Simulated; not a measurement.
## Charge state +2 of C_Si in SiC (F-43m)

How does the lattice of SiC (F-43m) respond to C_Si at charge +2, and which states lie at the filling edge? The model is a cell of 54 host atoms with 1 Si taken out and 1 C put in.

Program: an electronic-structure code. Level of theory: plane-wave PAW DFT, r2SCAN and PBEsol; relaxation and single points of a defect supercell at fixed charge in a uniform background. Results are calculated unless marked as measured.

Report form: the programs' logs are mostly left out.

### Step 1. The structure

The cell holds 54 atoms: 26 Si and 28 C. Its edges and angles: a = 9.242 Å, b = 9.242 Å, c = 9.242 Å, α = 60.0°, β = 60.0°, γ = 60.0°. It derives from SiC (space group F-43m). Nearest the centre at fractional (0.333, 0.667, 0.667): C35 at 0.00 Å, C30 at 1.89 Å, C34 at 1.89 Å, C36 at 1.89 Å, C18 at 1.89 Å, Si25 at 3.08 Å, Si23 at 3.08 Å, Si13 at 3.08 Å. The cell carries charge +2.

The host's dielectric constants go in as inputs: 7.06 for the electrons alone, 10.43 with the ions, computed on the host (DFPT, PBEsol, on the r2SCAN cell), and a cell off the functional's own equilibrium shifts the ionic part.

The cell's shortest repeat is 9.2 Å.

### Step 2. Geometry, r2SCAN

Each atom starts 0.05 Å or so off its site in a random direction: a symmetric start keeps its symmetry, and would miss off-centre moves and Jahn–Teller distortions. Forces are taken on a 2×2×2 shifted mesh. The cell holds 2 electrons fewer than the neutral one, with a uniform background that keeps it neutral on the whole.

Input file qp2.relax/input.yaml:

```yaml
crystal:
  lattice:
    - [0.0, 6.53488873, 6.53488873]
    - [6.53488873, 0.0, 6.53488873]
    - [6.53488873, 6.53488873, 0.0]
  atoms:
    - { symbol: Si, position: [0.0, 0.0, 0.0] }
    - { symbol: C, position: [0.08333333, 0.08333333, 0.08333333] }
    - { symbol: Si, position: [0.0, 0.0, 0.33333333] }
    - { symbol: C, position: [0.08333333, 0.08333333, 0.41666667] }
    - { symbol: Si, position: [0.0, 0.0, 0.66666667] }
    - { symbol: C, position: [0.08333333, 0.08333333, 0.75] }
    - { symbol: Si, position: [0.0, 0.33333333, 0.0] }
    - { symbol: C, position: [0.08333333, 0.41666667, 0.08333333] }
    - { symbol: Si, position: [0.0, 0.33333333, 0.33333333] }
    - { symbol: C, position: [0.08333333, 0.41666667, 0.41666667] }
    - { symbol: Si, position: [0.0, 0.33333333, 0.66666667] }
    - { symbol: C, position: [0.08333333, 0.41666667, 0.75] }
    - { symbol: Si, position: [0.0, 0.66666667, 0.0] }
    - { symbol: C, position: [0.08333333, 0.75, 0.08333333] }
    - { symbol: Si, position: [0.0, 0.66666667, 0.33333333] }
    - { symbol: C, position: [0.08333333, 0.75, 0.41666667] }
    - { symbol: Si, position: [0.0, 0.66666667, 0.66666667] }
    - { symbol: C, position: [0.08333333, 0.75, 0.75] }
    - { symbol: Si, position: [0.33333333, 0.0, 0.0] }
    - { symbol: C, position: [0.41666667, 0.08333333, 0.08333333] }
    - { symbol: Si, position: [0.33333333, 0.0, 0.33333333] }
    - { symbol: C, position: [0.41666667, 0.08333333, 0.41666667] }
    - { symbol: Si, position: [0.33333333, 0.0, 0.66666667] }
    - { symbol: C, position: [0.41666667, 0.08333333, 0.75] }
    - { symbol: Si, position: [0.33333333, 0.33333333, 0.0] }
    - { symbol: C, position: [0.41666667, 0.41666667, 0.08333333] }
    - { symbol: Si, position: [0.33333333, 0.33333333, 0.33333333] }
    - { symbol: C, position: [0.41666667, 0.41666667, 0.41666667] }
    - { symbol: Si, position: [0.33333333, 0.33333333, 0.66666667] }
    - { symbol: C, position: [0.41666667, 0.41666667, 0.75] }
    - { symbol: Si, position: [0.33333333, 0.66666667, 0.0] }
    - { symbol: C, position: [0.41666667, 0.75, 0.08333333] }
    - { symbol: Si, position: [0.33333333, 0.66666667, 0.33333333] }
    - { symbol: C, position: [0.41666667, 0.75, 0.41666667] }
    - { symbol: C, position: [0.33333333, 0.66666667, 0.66666667] }
    - { symbol: C, position: [0.41666667, 0.75, 0.75] }
    - { symbol: Si, position: [0.66666667, 0.0, 0.0] }
    - { symbol: C, position: [0.75, 0.08333333, 0.08333333] }
    - { symbol: Si, position: [0.66666667, 0.0, 0.33333333] }
    - { symbol: C, position: [0.75, 0.08333333, 0.41666667] }
    - { symbol: Si, position: [0.66666667, 0.0, 0.66666667] }
    - { symbol: C, position: [0.75, 0.08333333, 0.75] }
    - { symbol: Si, position: [0.66666667, 0.33333333, 0.0] }
    - { symbol: C, position: [0.75, 0.41666667, 0.08333333] }
    - { symbol: Si, position: [0.66666667, 0.33333333, 0.33333333] }
    - { symbol: C, position: [0.75, 0.41666667, 0.41666667] }
    - { symbol: Si, position: [0.66666667, 0.33333333, 0.66666667] }
    - { symbol: C, position: [0.75, 0.41666667, 0.75] }
    - { symbol: Si, position: [0.66666667, 0.66666667, 0.0] }
    - { symbol: C, position: [0.75, 0.75, 0.08333333] }
    - { symbol: Si, position: [0.66666667, 0.66666667, 0.33333333] }
    - { symbol: C, position: [0.75, 0.75, 0.41666667] }
    - { symbol: Si, position: [0.66666667, 0.66666667, 0.66666667] }
    - { symbol: C, position: [0.75, 0.75, 0.75] }
  host:
    repeats: [3, 3, 3]
    atoms:
      - { symbol: Si, position: [0.0, 0.0, 0.0] }
      - { symbol: C, position: [0.25, 0.25, 0.25] }
total_charge: 2
basis:
  ecutwfc: 500
  xc_grid: 2
hamiltonian:
  xc: r2scan
  pseudopotentials: { kind: paw, paw: { folder: soft_1 } }
kpoints:
  mp_grid: { grid: [2, 2, 2], shift: [0.5, 0.5, 0.5] }
scf:
  occupations: { method: fixed }
  max_iter: 80
output:
  forces: true
  charged_corrections:
    epsilon: 7.06
    static_epsilon: 10.43
    defect_position: [0.333333, 0.666667, 0.666667]
relax:
  f_tol: 0.02
  max_steps: 80
  random_displacement: { amplitude: 0.05, seed: 1928 }
checkpoint:
  write: "../qp2.relax.run"
  compress: false
  write_wavefunctions: true
  write_every: 100000
```

Launch:

```sh
$ dft run input.yaml --threads 4 --pin off --max-ram 7536MiB --backend cpu --events-out ev --progress --plain --runs-dir out
```

Run time: 3.6 min. Hardware: 4 threads of Intel Xeon Platinum 8259CL at 2.50GHz (Skylake/Cascade Lake), shared host; peak memory 2.8 GiB.

The steps of the relaxation:

| step | energy less that of the first step (eV) | largest force component (eV/Å) |
| --- | --- | --- |
| 1 | 0.0000 | 3.4264 |
| 2 | -2.3299 | 1.8204 |
| 3 | -3.1648 | 0.2234 |
| 4 | -3.1768 | 0.0805 |
| 5 | -3.1782 | 0.0310 |
| 6 | -3.1756 | 0.0749 |
| 7 | -3.1784 | 0.0080 |
| 8 | -3.1784 | 0.0044 |
| 9 | -3.1784 | 0.0063 |
| 10 | -3.1784 | 0.0080 |

Relaxation step 6 was tried and not accepted.

The atoms that moved most (Å, from the sites as typed, ahead of the random displacement, the mean shift of all atoms taken out):

| atom | dx | dy | dz | length |
| --- | --- | --- | --- | --- |
| C36 | -0.120 | -0.120 | -0.117 | 0.206 |
| C30 | 0.109 | -0.117 | 0.113 | 0.196 |
| C18 | -0.116 | 0.108 | 0.112 | 0.194 |
| C34 | 0.106 | 0.105 | -0.111 | 0.186 |
| Si33 | 0.030 | 0.030 | -0.012 | 0.044 |
| Si17 | -0.011 | 0.030 | 0.028 | 0.043 |
| Si29 | 0.030 | -0.010 | 0.028 | 0.043 |
| Si21 | 0.015 | 0.027 | -0.022 | 0.038 |

The largest force component ends at 0.0080 eV/Å, within the tolerance of 0.02 eV/Å. The energy fell by 3.18 eV, counted from the randomly displaced start.

Neighbours of C35 at the end:

```
atom  distance (Å)
 C36         1.660
 C30         1.692
 C18         1.695
 C34         1.718
Si31         3.035
Si53         3.039
Si23         3.040
Si25         3.043
Si13         3.044
Si47         3.048
 Si5         3.050
Si29         3.052
Si17         3.053
Si51         3.055
Si21         3.056
Si33         3.061
```

Among the atoms that came to bonding distance: C18–C35 1.70 Å (from 1.89); C30–C35 1.69 Å (from 1.89); C36–C35 1.66 Å (from 1.89).

### Step 3. Levels and charges at this geometry

This run also reports how far each state near the gap is spread.

Input file qp2.point/input.yaml:

```yaml
crystal:
  checkpoint: "../qp2.relax.run"
  host: checkpoint
total_charge: 2
basis:
  ecutwfc: 500
  xc_grid: 2
hamiltonian:
  xc: r2scan
  pseudopotentials: { kind: paw, paw: { folder: soft_1 } }
kpoints:
  mp_grid: { grid: [2, 2, 2], shift: [0.5, 0.5, 0.5] }
scf:
  occupations: { method: fixed }
  max_iter: 80
output:
  forces: true
  eigenvalues: true
  charged_corrections:
    epsilon: 7.06
    static_epsilon: 10.43
    defect_position: [0.333333, 0.666667, 0.666667]
  eigenstates: { localisation: true }
  populations: true
checkpoint:
  read: "../qp2.relax.run"
  write: "../qp2.point.run"
  compress: false
  write_wavefunctions: false
  write_every: 100000
```

Elapsed: 23 s, on 4 threads; peak memory 2.4 GiB.

From eigenstates.tsv, first k-point; energies on the run's zero. The participation number counts the atoms that a state is spread over, of 54; bands count from 0.

```csv
spin,band,energy (eV),occupation,participation,largest share on,share
both,101,8.413,2.00,34.5,C40,0.08
both,102,8.436,2.00,37.2,C30,0.05
both,103,8.452,2.00,41.3,C30,0.04
both,104,8.622,2.00,39.5,C36,0.05
both,105,8.653,2.00,39.6,C36,0.05
both,106,9.164,2.00,40.2,C36,0.04
both,107,9.203,0.00,39.8,C36,0.04
both,108,12.090,0.00,49.1,C35,0.03
both,109,12.142,0.00,49.8,Si33,0.03
both,110,12.148,0.00,49.7,Si13,0.03
both,111,12.385,0.00,36.1,C35,0.08
```

Löwdin populations of the atoms near the centre, and their excess over far atoms of the same element, which can also hold differences between inequivalent host sites (the log counts sites from 0):

```
atom  distance from the centre (Å)  electrons  excess
 C35                          0.02      3.875  -1.046
 C36                          1.68      4.625  -0.296
 C30                          1.69      4.641  -0.280
 C18                          1.69      4.643  -0.279
 C34                          1.70      4.650  -0.272
Si33                          3.04      2.949   0.026
Si29                          3.04      2.950   0.027
Si17                          3.04      2.950   0.027
```

### Step 4. Single point, PBEsol

PBEsol on the same structure is run to see how far the result rests on the functional, though not on the errors that semilocal functionals share.

Input file qp2.pbesol/input.yaml:

```yaml
crystal:
  checkpoint: "../qp2.relax.run"
  host: checkpoint
total_charge: 2
basis:
  ecutwfc: 420
  xc_grid: 2
hamiltonian:
  xc: pbesol
  pseudopotentials: { kind: paw, paw: { folder: soft_1 }, xc_functional: pbe }
kpoints:
  mp_grid: { grid: [2, 2, 2], shift: [0.5, 0.5, 0.5] }
scf:
  occupations: { method: fermi_dirac, width: 0.01 }
  max_iter: 80
output:
  forces: true
  eigenvalues: true
  charged_corrections:
    epsilon: 7.06
    static_epsilon: 10.43
    defect_position: [0.333333, 0.666667, 0.666667]
checkpoint:
  write: "../qp2.pbesol.run"
  compress: false
  write_wavefunctions: false
  write_every: 100000
```

Elapsed: 23 s, on 4 threads; peak memory 1.9 GiB; 88 s of CPU time.

Under PBEsol at a 2×2×2 shifted mesh the largest force component on this structure is 0.25 eV/Å, so it isn't at rest in these settings.

From the caveats of place-levels on the r2SCAN run of this state at a 2×2×2 shifted mesh, each cut to its opening words:

- charge +2: it parts from the run at its places by a charge that spreads by about 3 Å along one vector (1.3 Å or more is wide), by its potential at epsilon 7.06, taken for [...]
- charge +2: a band-filling correction moves a carrier to the host's band edge, which changes its energy by -0.695 eV
- charge +2: its alignment with the host at atomic sites is doubtful: the mean over the far sites moves by -0.1155 eV from their farther parts to their nearer, more than [...]
- charge +2: filled levels lie above empty ones at the fixed electron count

### Step 5. Summary of results

| Quantity | Value |
| --- | --- |
| charge | +2 |
| total moment | none, the run has no spin polarisation |
| energy gained in the first finished relaxation of this state as set up | 3.18 eV, from the randomly displaced start |
| largest displacement from the ideal sites (r2SCAN) | 0.21 Å |
| neighbours of C35 (r2SCAN) | C 1.66, C 1.69, C 1.70, C 1.72, Si 3.04, Si 3.04, Si 3.04, Si 3.04, Si 3.04, Si 3.05, Si 3.05, Si 3.05, Si 3.05, Si 3.05 Å |
| move of C35 off its site | 0.02 Å |
| states at the filling edge | highest filled above lowest empty |

**Reading.** At charge +2 the cell relaxes by 3.18 eV from its start (a figure that depends in part on that start) in its first finished relaxation; after the last one (r2SCAN) atoms stand up to 0.21 Å from the ideal sites. place-levels (r2SCAN) holds charge +2 at 0 μB (lowest) and 2 μB (0.14 eV over the lowest), and puts (+2/+1) at 0.00 eV (with band filling) (no change of the lowest state) above the valence top, with a gap of 1.71 eV. The energy fell by 3.178 eV from the randomly displaced start; against the sites as typed, C36 ends farthest off, by 0.21 Å, once the mean shift is taken out. Against a neutral run at the same places, place-levels reads the difference in charge as wide (2.97 Å where it is widest against the cell, wide from 1.31 Å); the carrier so read can be that of either run. Under r2SCAN at a 2×2×2 shifted mesh, the highest filled level lies above the lowest empty one, over k-points or spin channels, which fixed occupations don't describe. Under r2SCAN at a 2×2×2 shifted mesh, the place-levels run that reads this state adds a band-filling term of -0.69 eV, which it does where it finds carriers beyond a band edge of the host. Under PBEsol at a 2×2×2 shifted mesh, the place-levels run that reads this state adds a band-filling term of -0.65 eV, which it does where it finds carriers beyond a band edge of the host. Limits: r2SCAN makes the gap too small and tends to spread out bound carriers.

[Logs are printed without paths, hosts, clocks, repeated set-up lines and the standing remarks that a program may print on its own settings, such as how far it seeks lower states.]

[Hosts, paths, dates, database ids (printed as entryN), source tags and the programs' standing remarks are cut or masked in the printed files.]

[A defect's name tells the site on which it was built; relaxed atoms can leave that site.]

[For some hosts the program warned that the k-mesh of the response run may be too coarse for force constants and the static dielectric constant; such warnings are not shown here.]
